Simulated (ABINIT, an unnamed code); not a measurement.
# ZnS (F-43m): elastic constants by linear response, part 4 of 4

Aim: elastic and dielectric response of ZnS (F-43m).

ABINIT 10.8.3; DFT LDA, scalar-relativistic, plane waves, PseudoDojo norm-conserving pseudopotentials.

So far, mean static dielectric tensor (ions relaxed, fixed cell): step 7 (modes with the sum rule) 8.84.

The database entry behind the starting cell differs from later determinations by our own check (about 0.1 % short), so it need not match the best structure at ambient conditions.

## Step 9: Finite strains in the unnamed code

Finite strains of the cell give the same constants by another road.

This step: DFT LDA, scalar-relativistic, plane waves, PseudoDojo norm-conserving pseudopotentials (unnamed code).

Input file input.yaml:

```yaml
crystal:
  lattice:
    - [-2.6475881546, 0.0, 2.6475881546]
    - [0.0, 2.6475881546, 2.6475881546]
    - [-2.6475881546, 2.6475881546, 0.0]
  atoms:
    - { symbol: Zn, position: [0.25, 0.25, 0.25] }
    - { symbol: S, position: [0.0, 0.0, 0.0] }
kpoints:
  mp_grid: { grid: [12, 12, 12] }
hamiltonian:
  xc: lda
  pseudopotentials: { kind: nc, accuracy: standard }
scf:
  occupations: { method: fixed }
output:
  forces: true
  stress: true
  eigenvalues: true
basis:
  ecutwfc: 1278.935
elastic:
  mode: relaxed_ion
```

The run is started by

```bash
dft run input.yaml --threads 8 --pin off --max-ram 32768MiB --backend cpu --events-out ev --progress --plain --runs-dir out
```

The log of the run:

```text
Engine: dft, aarch64-unknown-linux-gnu
Pseudopotentials: kind: nc
Pseudopotential: Zn, nc, valence charge 20, recommended cutoff 1142.878222 eV (normal), Zn.nc.paw (PseudoDojo's, or run here from an input of PseudoDojo's; its table is named by hamiltonian.pseudopotentials.accuracy)
Pseudopotential: S, nc, valence charge 6, recommended cutoff 734.707429 eV (normal), S.nc.paw (PseudoDojo's, or run here from an input of PseudoDojo's; its table is named by hamiltonian.pseudopotentials.accuracy)
Functional definition: SPW92
  exchange = slater_x
  correlation = pw_c
Crystal: 2 atoms, lattice volume = 37.118 Å³
Basis set: ecut = 1278.935 eV, 3839 PW (Γ)
Bands: 17, of which v1, the nominal top of the filled ones, is band 13 counted from 1 (12 counted from 0)
Symmetry: 24 space group operations
Space group: F-43m (ITA 216), of the structure as read, at distance tolerance 3.3e-5 Å
k-points: 72 of 1728 (time reversal used)
Non-local potential: Zn, projectors of the file, l = 0: 2, l = 1: 2, l = 2: 2
Non-local potential: S, projectors of the file, l = 0: 2, l = 1: 2, l = 2: 2
Initial density: superposition of atomic densities (chi_scale 0.1, normalization cell, long waves kept (reshape's long-wave potential 0.00 eV rms))
Initial wavefunctions: pseudopotential atomic-orbital guess
Functional: x = slater, c = lda
SCF iter   1: F=—  HF=-5987.748093 eV  |F-HF|=—  |Δ(HF+E_count)|=         —  Δρ=4.71e-2  dr2=4.15e-1  ethr=3.10e-3  ⟨swp⟩=5.1  Hψ=5600  notcnv=0  defer=126
preconditioner: auto → none  [insulator: Δε(μ)=2.326 eV  Ē_g=12.869 eV  n_scr=14 (ndim 8)  ℏωp=25.9 eV  f_vac=0.017  ε∞_Penn≈5.0]
SCF iter   2: F=—  HF=-5987.630843 eV  |F-HF|=—  |Δ(HF+E_count)|=   1.17e-1  Δρ=1.62e-2  dr2=4.79e-2  ethr=1.60e-3  ⟨swp⟩=2.2  Hψ=2530  notcnv=0  defer=135
SCF iter   3: F=—  HF=-5987.619350 eV  |F-HF|=—  |Δ(HF+E_count)|=   1.15e-2  Δρ=7.73e-3  dr2=9.35e-3  ethr=1.84e-4  ⟨swp⟩=2.8  Hψ=2188  notcnv=0  defer=139
SCF iter   4: F=—  HF=-5987.617020 eV  |F-HF|=—  |Δ(HF+E_count)|=   2.33e-3  Δρ=1.05e-3  dr2=3.09e-4  ethr=3.60e-5  ⟨swp⟩=3.2  Hψ=2654  notcnv=0  defer=142
SCF iter   5: F=—  HF=-5987.616945 eV  |F-HF|=—  |Δ(HF+E_count)|=   7.50e-5  Δρ=2.58e-4  dr2=7.49e-6  ethr=1.19e-6  ⟨swp⟩=2.3  Hψ=1704  notcnv=0  defer=138
SCF iter   6: F=—  HF=-5987.616965 eV  |F-HF|=—  |Δ(HF+E_count)|=   2.01e-5  Δρ=2.88e-5  dr2=1.10e-7  ethr=2.88e-8  ⟨swp⟩=2.4  Hψ=1937  notcnv=0  defer=135
SCF iter   7: F=—  HF=-5987.617075 eV  |F-HF|=—  |Δ(HF+E_count)|=   1.10e-4  Δρ=4.03e-6  dr2=2.16e-9  ethr=4.23e-10  ⟨swp⟩=2.6  Hψ=2179  notcnv=0  defer=2
SCF iter   8: F=—  HF=-5987.617075 eV  |F-HF|=—  |Δ(HF+E_count)|=  4.74e-10  Δρ=2.24e-7  dr2=3.84e-12  ethr=8.32e-12  ⟨swp⟩=2.2  Hψ=1898  notcnv=0  defer=2
SCF iter   9: F=—  HF=-5987.617075 eV  |F-HF|=—  |Δ(HF+E_count)|=  1.82e-12  Δρ=3.76e-8  dr2=1.39e-13  ethr=1.48e-14 (applied; sched 1.00e-12)  ⟨swp⟩=2.1  Hψ=2152  notcnv=0  defer=2
SCF iter  10: F=-5987.617075 eV  HF=-5987.617075 eV  |F-HF|=9.09e-13  |Δ(HF+E_count)|=    0.00e0  Δρ=1.83e-9  dr2=7.54e-16  ethr=1.00e-12  ⟨swp⟩=6.4  Hψ=6115  notcnv=0
SCF 1 converged in 10 iterations: F = -5987.617075 eV  dr2 = 7.54e-16
Crystal: 2 atoms, lattice volume = 36.969 Å³
Symmetry: 8 space group operations
k-points: 163 of 1728 (time reversal used)
Initial density: handed on by an earlier stage of this run
Initial wavefunctions: those handed on with the density
iter 1 solved again at ethr=1.12e-7 eV; its pass at ethr=3.10e-3 eV (dr2=2.92e-5 eV) is discarded
SCF iter   1: F=—  HF=-5987.616736 eV  |F-HF|=—  |Δ(HF+E_count)|=         —  Δρ=2.86e-4  dr2=2.14e-5  ethr=1.12e-7  ⟨swp⟩=3.0  Hψ=17068  notcnv=0  defer=323
preconditioner: auto → none  [insulator: Δε(μ)=2.139 eV  Ē_g=12.452 eV  n_scr=14 (ndim 8)  ℏωp=25.9 eV  f_vac=0.071  ε∞_Penn≈5.3]
SCF iter   2: F=—  HF=-5987.616737 eV  |F-HF|=—  |Δ(HF+E_count)|=   1.25e-6  Δρ=1.23e-4  dr2=2.95e-6  ethr=8.24e-8  ⟨swp⟩=2.2  Hψ=3552  notcnv=0  defer=48
SCF iter   3: F=—  HF=-5987.616858 eV  |F-HF|=—  |Δ(HF+E_count)|=   1.21e-4  Δρ=4.67e-5  dr2=4.51e-7  ethr=1.14e-8  ⟨swp⟩=2.1  Hψ=4110  notcnv=0  defer=6
SCF iter   4: F=—  HF=-5987.616858 eV  |F-HF|=—  |Δ(HF+E_count)|=   8.77e-8  Δρ=1.29e-5  dr2=1.92e-8  ethr=1.73e-9  ⟨swp⟩=2.0  Hψ=4097  notcnv=0  defer=6
SCF iter   5: F=—  HF=-5987.616858 eV  |F-HF|=—  |Δ(HF+E_count)|=   2.43e-9  Δρ=3.35e-6  dr2=1.57e-9  ethr=7.39e-11  ⟨swp⟩=2.0  Hψ=4614  notcnv=0  defer=6
SCF iter   6: F=—  HF=-5987.616858 eV  |F-HF|=—  |Δ(HF+E_count)|=  1.36e-11  Δρ=4.31e-7  dr2=2.32e-11  ethr=6.06e-12  ⟨swp⟩=2.5  Hψ=4313  notcnv=0  defer=6
SCF iter   7: F=—  HF=-5987.616858 eV  |F-HF|=—  |Δ(HF+E_count)|=  2.73e-12  Δρ=4.09e-8  dr2=2.10e-13  ethr=8.92e-14 (applied; sched 1.00e-12)  ⟨swp⟩=2.8  Hψ=4929  notcnv=0  defer=6
SCF iter   8: F=-5987.616858 eV  HF=-5987.616858 eV  |F-HF|=1.82e-12  |Δ(HF+E_count)|=    0.00e0  Δρ=4.99e-9  dr2=3.43e-15  ethr=1.00e-12  ⟨swp⟩=4.7  Hψ=9355  notcnv=0
SCF 2 converged in 8 iterations: F = -5987.616858 eV  dr2 = 3.43e-15
Crystal: 2 atoms, lattice volume = 37.266 Å³
iter 1 solved again at ethr=1.38e-11 eV; its pass at ethr=3.10e-3 eV (dr2=3.58e-9 eV) is discarded
SCF iter   1: F=—  HF=-5987.616858 eV  |F-HF|=—  |Δ(HF+E_count)|=         —  Δρ=3.93e-6  dr2=3.07e-9  ethr=1.38e-11  ⟨swp⟩=3.2  Hψ=15542  notcnv=0  defer=174
preconditioner: auto → none  [insulator: Δε(μ)=2.106 eV  Ē_g=12.410 eV  n_scr=14 (ndim 8)  ℏωp=25.8 eV  f_vac=0.076  ε∞_Penn≈5.3]
SCF iter   2: F=—  HF=-5987.616858 eV  |F-HF|=—  |Δ(HF+E_count)|=  5.69e-10  Δρ=1.85e-6  dr2=4.17e-10  ethr=1.18e-11  ⟨swp⟩=2.2  Hψ=4123  notcnv=0  defer=174
SCF iter   3: F=—  HF=-5987.616858 eV  |F-HF|=—  |Δ(HF+E_count)|=  4.37e-11  Δρ=8.77e-7  dr2=7.54e-11  ethr=1.60e-12  ⟨swp⟩=2.2  Hψ=4149  notcnv=0  defer=174
SCF iter   4: F=—  HF=-5987.616858 eV  |F-HF|=—  |Δ(HF+E_count)|=  8.19e-12  Δρ=4.14e-7  dr2=1.99e-11  ethr=2.90e-13 (applied; sched 1.00e-12)  ⟨swp⟩=2.0  Hψ=4449  notcnv=0  defer=174
SCF iter   5: F=—  HF=-5987.616858 eV  |F-HF|=—  |Δ(HF+E_count)|=  9.09e-13  Δρ=8.66e-8  dr2=9.08e-13  ethr=7.66e-14 (applied; sched 1.00e-12)  ⟨swp⟩=2.4  Hψ=4899  notcnv=0  defer=174
SCF iter   6: F=-5987.616858 eV  HF=-5987.616858 eV  |F-HF|=0.00e0  |Δ(HF+E_count)|=    0.00e0  Δρ=1.01e-8  dr2=1.24e-14  ethr=1.00e-12  ⟨swp⟩=3.7  Hψ=11187  notcnv=0
SCF 3 converged in 6 iterations: F = -5987.616858 eV  dr2 = 1.24e-14
Crystal: 2 atoms, lattice volume = 37.192 Å³
SCF iter   1: F=—  HF=-5987.617020 eV  |F-HF|=—  |Δ(HF+E_count)|=         —  Δρ=7.70e-8  dr2=9.90e-14  ethr=1.00e-12  ⟨swp⟩=8.3  Hψ=17172  notcnv=0  defer=212
[...]
relax step   3: F+E_penalty+E_count = -5987.61697802 eV  Δ(F+E_penalty+E_count) = -2.539e-5 eV  max|allowed force component| = 6.505e-7 eV/Å  Δτ_max = 0.0014 Å  (7 SCF iters, accepted)
[...]
relax step   1: F+E_penalty+E_count = -5987.61703680 eV  Δ(F+E_penalty+E_count) = +0.000e0 eV  max|allowed force component| = 1.351e-2 eV/Å  Δτ_max = 0.0000 Å  (9 SCF iters, accepted)
[...]
relax step   2: F+E_penalty+E_count = -5987.61705034 eV  Δ(F+E_penalty+E_count) = -1.354e-5 eV  max|allowed force component| = 5.131e-7 eV/Å  Δτ_max = 0.0010 Å  (8 SCF iters, accepted)
[...]
relax step   1: F+E_penalty+E_count = -5987.61703680 eV  Δ(F+E_penalty+E_count) = +0.000e0 eV  max|allowed force component| = 1.351e-2 eV/Å  Δτ_max = 0.0000 Å  (9 SCF iters, accepted)
[...]
relax step   2: F+E_penalty+E_count = -5987.61705034 eV  Δ(F+E_penalty+E_count) = -1.354e-5 eV  max|allowed force component| = 2.068e-8 eV/Å  Δτ_max = 0.0010 Å  (8 SCF iters, accepted)
[...]
relax step   1: F+E_penalty+E_count = -5987.61692387 eV  Δ(F+E_penalty+E_count) = +0.000e0 eV  max|allowed force component| = 2.702e-2 eV/Å  Δτ_max = 0.0000 Å  (9 SCF iters, accepted)
iter 1 solved again at ethr=3.08e-8 eV; its pass at ethr=3.10e-3 eV (dr2=8.00e-6 eV) is discarded
SCF iter   1: F=—  HF=-5987.616887 eV  |F-HF|=—  |Δ(HF+E_count)|=         —  Δρ=2.96e-4  dr2=1.05e-5  ethr=3.08e-8  ⟨swp⟩=3.0  Hψ=24561  notcnv=0  defer=555
SCF iter   2: F=—  HF=-5987.616886 eV  |F-HF|=—  |Δ(HF+E_count)|=   1.11e-6  Δρ=1.15e-4  dr2=9.31e-7  ethr=3.08e-8  ⟨swp⟩=2.3  Hψ=7612  notcnv=0  defer=513
SCF iter   3: F=—  HF=-5987.616978 eV  |F-HF|=—  |Δ(HF+E_count)|=   9.22e-5  Δρ=3.14e-5  dr2=6.50e-8  ethr=3.58e-9  ⟨swp⟩=1.7  Hψ=6547  notcnv=0  defer=51
SCF iter   4: F=—  HF=-5987.616978 eV  |F-HF|=—  |Δ(HF+E_count)|=   6.20e-9  Δρ=2.77e-6  dr2=1.01e-9  ethr=2.50e-10  ⟨swp⟩=2.2  Hψ=7782  notcnv=0  defer=52
SCF iter   5: F=—  HF=-5987.616978 eV  |F-HF|=—  |Δ(HF+E_count)|=  2.71e-10  Δρ=1.00e-6  dr2=1.99e-10  ethr=3.87e-12  ⟨swp⟩=2.2  Hψ=8304  notcnv=0  defer=52
SCF iter   6: F=—  HF=-5987.616978 eV  |F-HF|=—  |Δ(HF+E_count)|=  5.46e-11  Δρ=2.97e-7  dr2=1.70e-11  ethr=7.64e-13 (applied; sched 1.00e-12)  ⟨swp⟩=2.1  Hψ=8116  notcnv=0  defer=52
SCF iter   7: F=—  HF=-5987.616978 eV  |F-HF|=—  |Δ(HF+E_count)|=  5.46e-12  Δρ=6.14e-8  dr2=4.75e-13  ethr=6.52e-14 (applied; sched 1.00e-12)  ⟨swp⟩=2.2  Hψ=6999  notcnv=0  defer=52
SCF iter   8: F=-5987.616978 eV  HF=-5987.616978 eV  |F-HF|=1.82e-12  |Δ(HF+E_count)|=  1.82e-12  Δρ=9.85e-9  dr2=1.38e-14  ethr=1.00e-12  ⟨swp⟩=5.0  Hψ=17885  notcnv=0
SCF 17 converged in 8 iterations: F = -5987.616978 eV  dr2 = 1.38e-14
relax step   2: F+E_penalty+E_count = -5987.61697802 eV  Δ(F+E_penalty+E_count) = -5.415e-5 eV  max|allowed force component| = 1.469e-6 eV/Å  Δτ_max = 0.0020 Å  (8 SCF iters, accepted)
iter 1 solved again at ethr=1.00e-12 eV; its pass at ethr=3.10e-3 eV (dr2=2.24e-12 eV) is discarded
SCF iter   1: F=—  HF=-5987.616978 eV  |F-HF|=—  |Δ(HF+E_count)|=         —  Δρ=1.06e-8  dr2=1.73e-14  ethr=1.00e-12  ⟨swp⟩=2.0  Hψ=23928  notcnv=0  defer=5
SCF iter   2: F=-5987.616978 eV  HF=-5987.616978 eV  |F-HF|=0.00e0  |Δ(HF+E_count)|=  9.09e-13  Δρ=4.41e-9  dr2=3.56e-15  ethr=1.00e-12  ⟨swp⟩=5.7  Hψ=17618  notcnv=0
SCF 18 converged in 2 iterations: F = -5987.616978 eV  dr2 = 3.56e-15
SCF converged after 10 iterations
Free energy (F): -5987.617075 eV
Harris-Foulkes:  -5987.617075 eV  (|F-HF|=9.09e-13)
Internal energy: -5987.617075 eV  (E = F + TS)
E sigma→0 (E₀):  -5987.617075 eV
Fermi energy:    7.947411 eV
--- Per-component energies (eV) ---
  E_band       = -620.426151
  E_kinetic    = 2614.976543
  E_local      = -6131.758376  (includes V_loc(G=0)·N_el)
  E_nonlocal   = -1266.270866
  E_hartree    = 2464.898633
  E_xc         = -689.740522
  E_vxc        = -767.170719  (∫ρ·V_xc dr)
  E_ewald      = -2979.722487
  E_smearing   = -0.000000  (= −TS)
  E_closure    = -0.000000  (closes the sum)
  Σ components = -5987.617075   (vs F -5987.617075, Δ=0.00e0)
--- Forces (eV/Å), atoms counted from 1 ---
  atom   1  Zn     0.00000000     0.00000000    -0.00000000
  atom   2  S     -0.00000000    -0.00000000     0.00000000
  max |Σ_I F_I| component: 3.70e-17 eV/Å
--- Stress (GPa, compression-positive) ---
       -0.000358      -0.000000       0.000000
       -0.000000      -0.000358       0.000000
        0.000000       0.000000      -0.000358
  P = ⅓ Tr σ = -0.0004 GPa (-0.004 kbar)
--- Band table (eV; the first three rows and the last of 72) ---
  k-point 0: bands = [... 9 lower, 1.7720, 7.9474, 7.9474, 7.9474, 10.0766, 14.1232, 14.1232, 14.1232]
  k-point 1: bands = [... 9 lower, 1.7708, 7.3110, 7.8692, 7.8692, 10.5644, 14.0602, 14.2556, 14.2556]
  k-point 2: bands = [... 9 lower, 1.7694, 6.1333, 7.6689, 7.6689, 11.1911, 14.1729, 14.5574, 14.5574]
  k-point 71: bands = [... 9 lower, 2.2467, 2.9722, 4.8385, 4.9366, 13.4564, 14.1069, 15.7415, 15.9136]
--- Elastic constants: 2 strain directions × 4 members + reference (group order 24) ---
  dense FFT box of the reference and of every strained cell: 45×45×45
  strains applied: 11, 23; error gains: componentwise 1.00 (the most a stress slope's error grows in a printed constant), spectral 1.73 (1 for all six strains in a standard setting)
  C = ∂σ_k/∂η_j (tension-positive GPa; Voigt order 11 22 33 23 13 12):
       116.827     71.449     71.449      0.000      0.000     -0.000
        71.449    116.827     71.449      0.000      0.000      0.000
        71.449     71.449    116.827      0.000      0.000     -0.000
        -0.000      0.000      0.000     52.026     -0.000     -0.000
        -0.000     -0.000      0.000      0.000     52.026      0.000
        -0.000      0.000      0.000      0.000      0.000     52.026
  reference stress σ⁰ (GPa):      0.000      0.000      0.000     -0.000     -0.000      0.000
  C* (energy form; C + prestress term) asymmetry max|C*_kj − C*_jk| = 2.842e-14 GPa — a small one proves nothing (zero by symmetry where the batch's group is 432, −43m or m−3m); a large one is finite-difference/SCF noise where every solve meets its electron count
  moduli (Voigt/Reuss/Hill, GPa): K = 86.58/86.58/86.58   G = 40.29/34.29/37.29   E = 97.83   ν = 0.312
  mechanically stable: yes (min eigenvalue of sym C = 45.38 GPa)
  strain η (Voigt 11):  stress-route row diagonal C_11 = 116.83 GPa, energy-path curvature d²(F+E_count+ΔE)/dδ²/Ω₀ = 116.83 GPa
    cells at ±δ against ±2δ: C31 71.45 and 71.46 GPa, apart by 0.00 % of the column's largest entry
         δ    σ_11 (GPa)             F (eV)   n_scf  n_hpsi   n_pw
    -4.000e-3      -0.4691       -5987.6168575       8   53483   3892   relax 0 steps, max|allowed force component| 4.16e-16 eV/Å
    -2.000e-3      -0.2338       -5987.6170204       2   31749   3892   relax 0 steps, max|allowed force component| 6.94e-17 eV/Å
     2.000e-3       0.2335       -5987.6170203       2   29580   3895   relax 0 steps, max|allowed force component| 4.16e-17 eV/Å
     4.000e-3       0.4655       -5987.6168584       6   45795   3898   relax 0 steps, max|allowed force component| 6.25e-17 eV/Å
  strain η (Voigt 23):  stress-route row diagonal C_44 = 52.03 GPa, energy-path curvature d²(F+E_count+ΔE)/dδ²/Ω₀ = 52.03 GPa
    cells at ±δ against ±2δ: C44 52.03 and 52.03 GPa, apart by 0.00 % of the column's largest entry
         δ    σ_23 (GPa)             F (eV)   n_scf  n_hpsi   n_pw
    -4.000e-3      -0.2081       -5987.6169780       2   43490   3884   relax 3 steps, max|allowed force component| 6.50e-7 eV/Å
    -2.000e-3      -0.1041       -5987.6170503       2   44091   3892   relax 2 steps, max|allowed force component| 5.13e-7 eV/Å
     2.000e-3       0.1041       -5987.6170503       2   44039   3892   relax 2 steps, max|allowed force component| 2.07e-8 eV/Å
     4.000e-3       0.2081       -5987.6169780       2   44026   3884   relax 2 steps, max|allowed force component| 1.47e-6 eV/Å
```

Wall time 85 s (8 threads of Arm Neoverse V2, shared host); peak memory 0.97 GiB.

This step gave:

* pressure: -3.58e-4 GPa

The Voigt bulk modulus by finite strains is 86.58 GPa.

## Step 10: Side by side

The two runs side by side. Further quantities:

| quantity | ABINIT | unnamed code |
| --- | --- | --- |
| C11 (GPa) | 116.8 | 116.8 |
| C12 (GPa) | 71.45 | 71.45 |
| C13 (GPa) | 71.45 | 71.45 |
| C22 (GPa) | 116.8 | 116.8 |
| C23 (GPa) | 71.45 | 71.45 |
| C33 (GPa) | 116.8 | 116.8 |
| C44 (GPa) | 52.02 | 52.03 |
| C55 (GPa) | 52.02 | 52.03 |
| C66 (GPa) | 52.02 | 52.03 |

## Step 11: Summary of results

```json
{"space group after relaxation": "F-43m", "volume per atom": "18.6 Å³", "highest optical zone-centre mode (no LO-TO term)": "291.9 cm⁻¹", "highest mode moved by the LO-TO term": "348.1 cm⁻¹", "mean high-frequency dielectric constant": "6.21", "largest Born charge in size (third of the trace)": "1.91 e", "mean static dielectric constant": "8.84", "C11, C33, C44, C12 (relaxed ions)": "116.8, 116.8, 52.02, 71.45 GPa", "imaginary optical modes at the zone centre (no q mesh in this session)": "none"}
```

ZnS (F-43m) has a bulk modulus of 86.57 GPa (Voigt mean, relaxed ions). Its largest piezoelectric constant is 0.15 C/m² in size. At the LDA level the optical modes of ZnS (F-43m) at the zone centre (no LO-TO term) lie at 292 cm⁻¹. Along the directions run, the highest mode that the macroscopic field moves lies at 348 cm⁻¹. Lattice motion raises the mean dielectric constant from 6.213 to 8.84. Letting the ions relax under strain lowers the stiffness by up to 29 GPa. Strain response and finite strains agree within 0.0 % of the largest constant. The Born charge of Zn is 1.906 e against a formal charge of +2, close to the ionic value. The Lyddane-Sachs-Teller relation holds: (ωLO/ωTO)² is 1.42 and ε₀/ε∞ is 1.42. These are harmonic frequencies at zero temperature: anharmonic shifts and linewidths and thermal expansion are left out. The relaxed cell is 6 % smaller in volume than the measured one, and all results belong to that cell.

[Host names and launcher messages were left out of these logs when they were recorded.]

[Logs are printed without paths, hosts, clocks, repeated set-up lines and the standing remarks that a program may print on its own settings, such as how far it seeks lower states.]

[Hosts, paths, dates, database ids (printed as entryN), source tags and the programs' standing remarks are cut or masked in the printed files.]
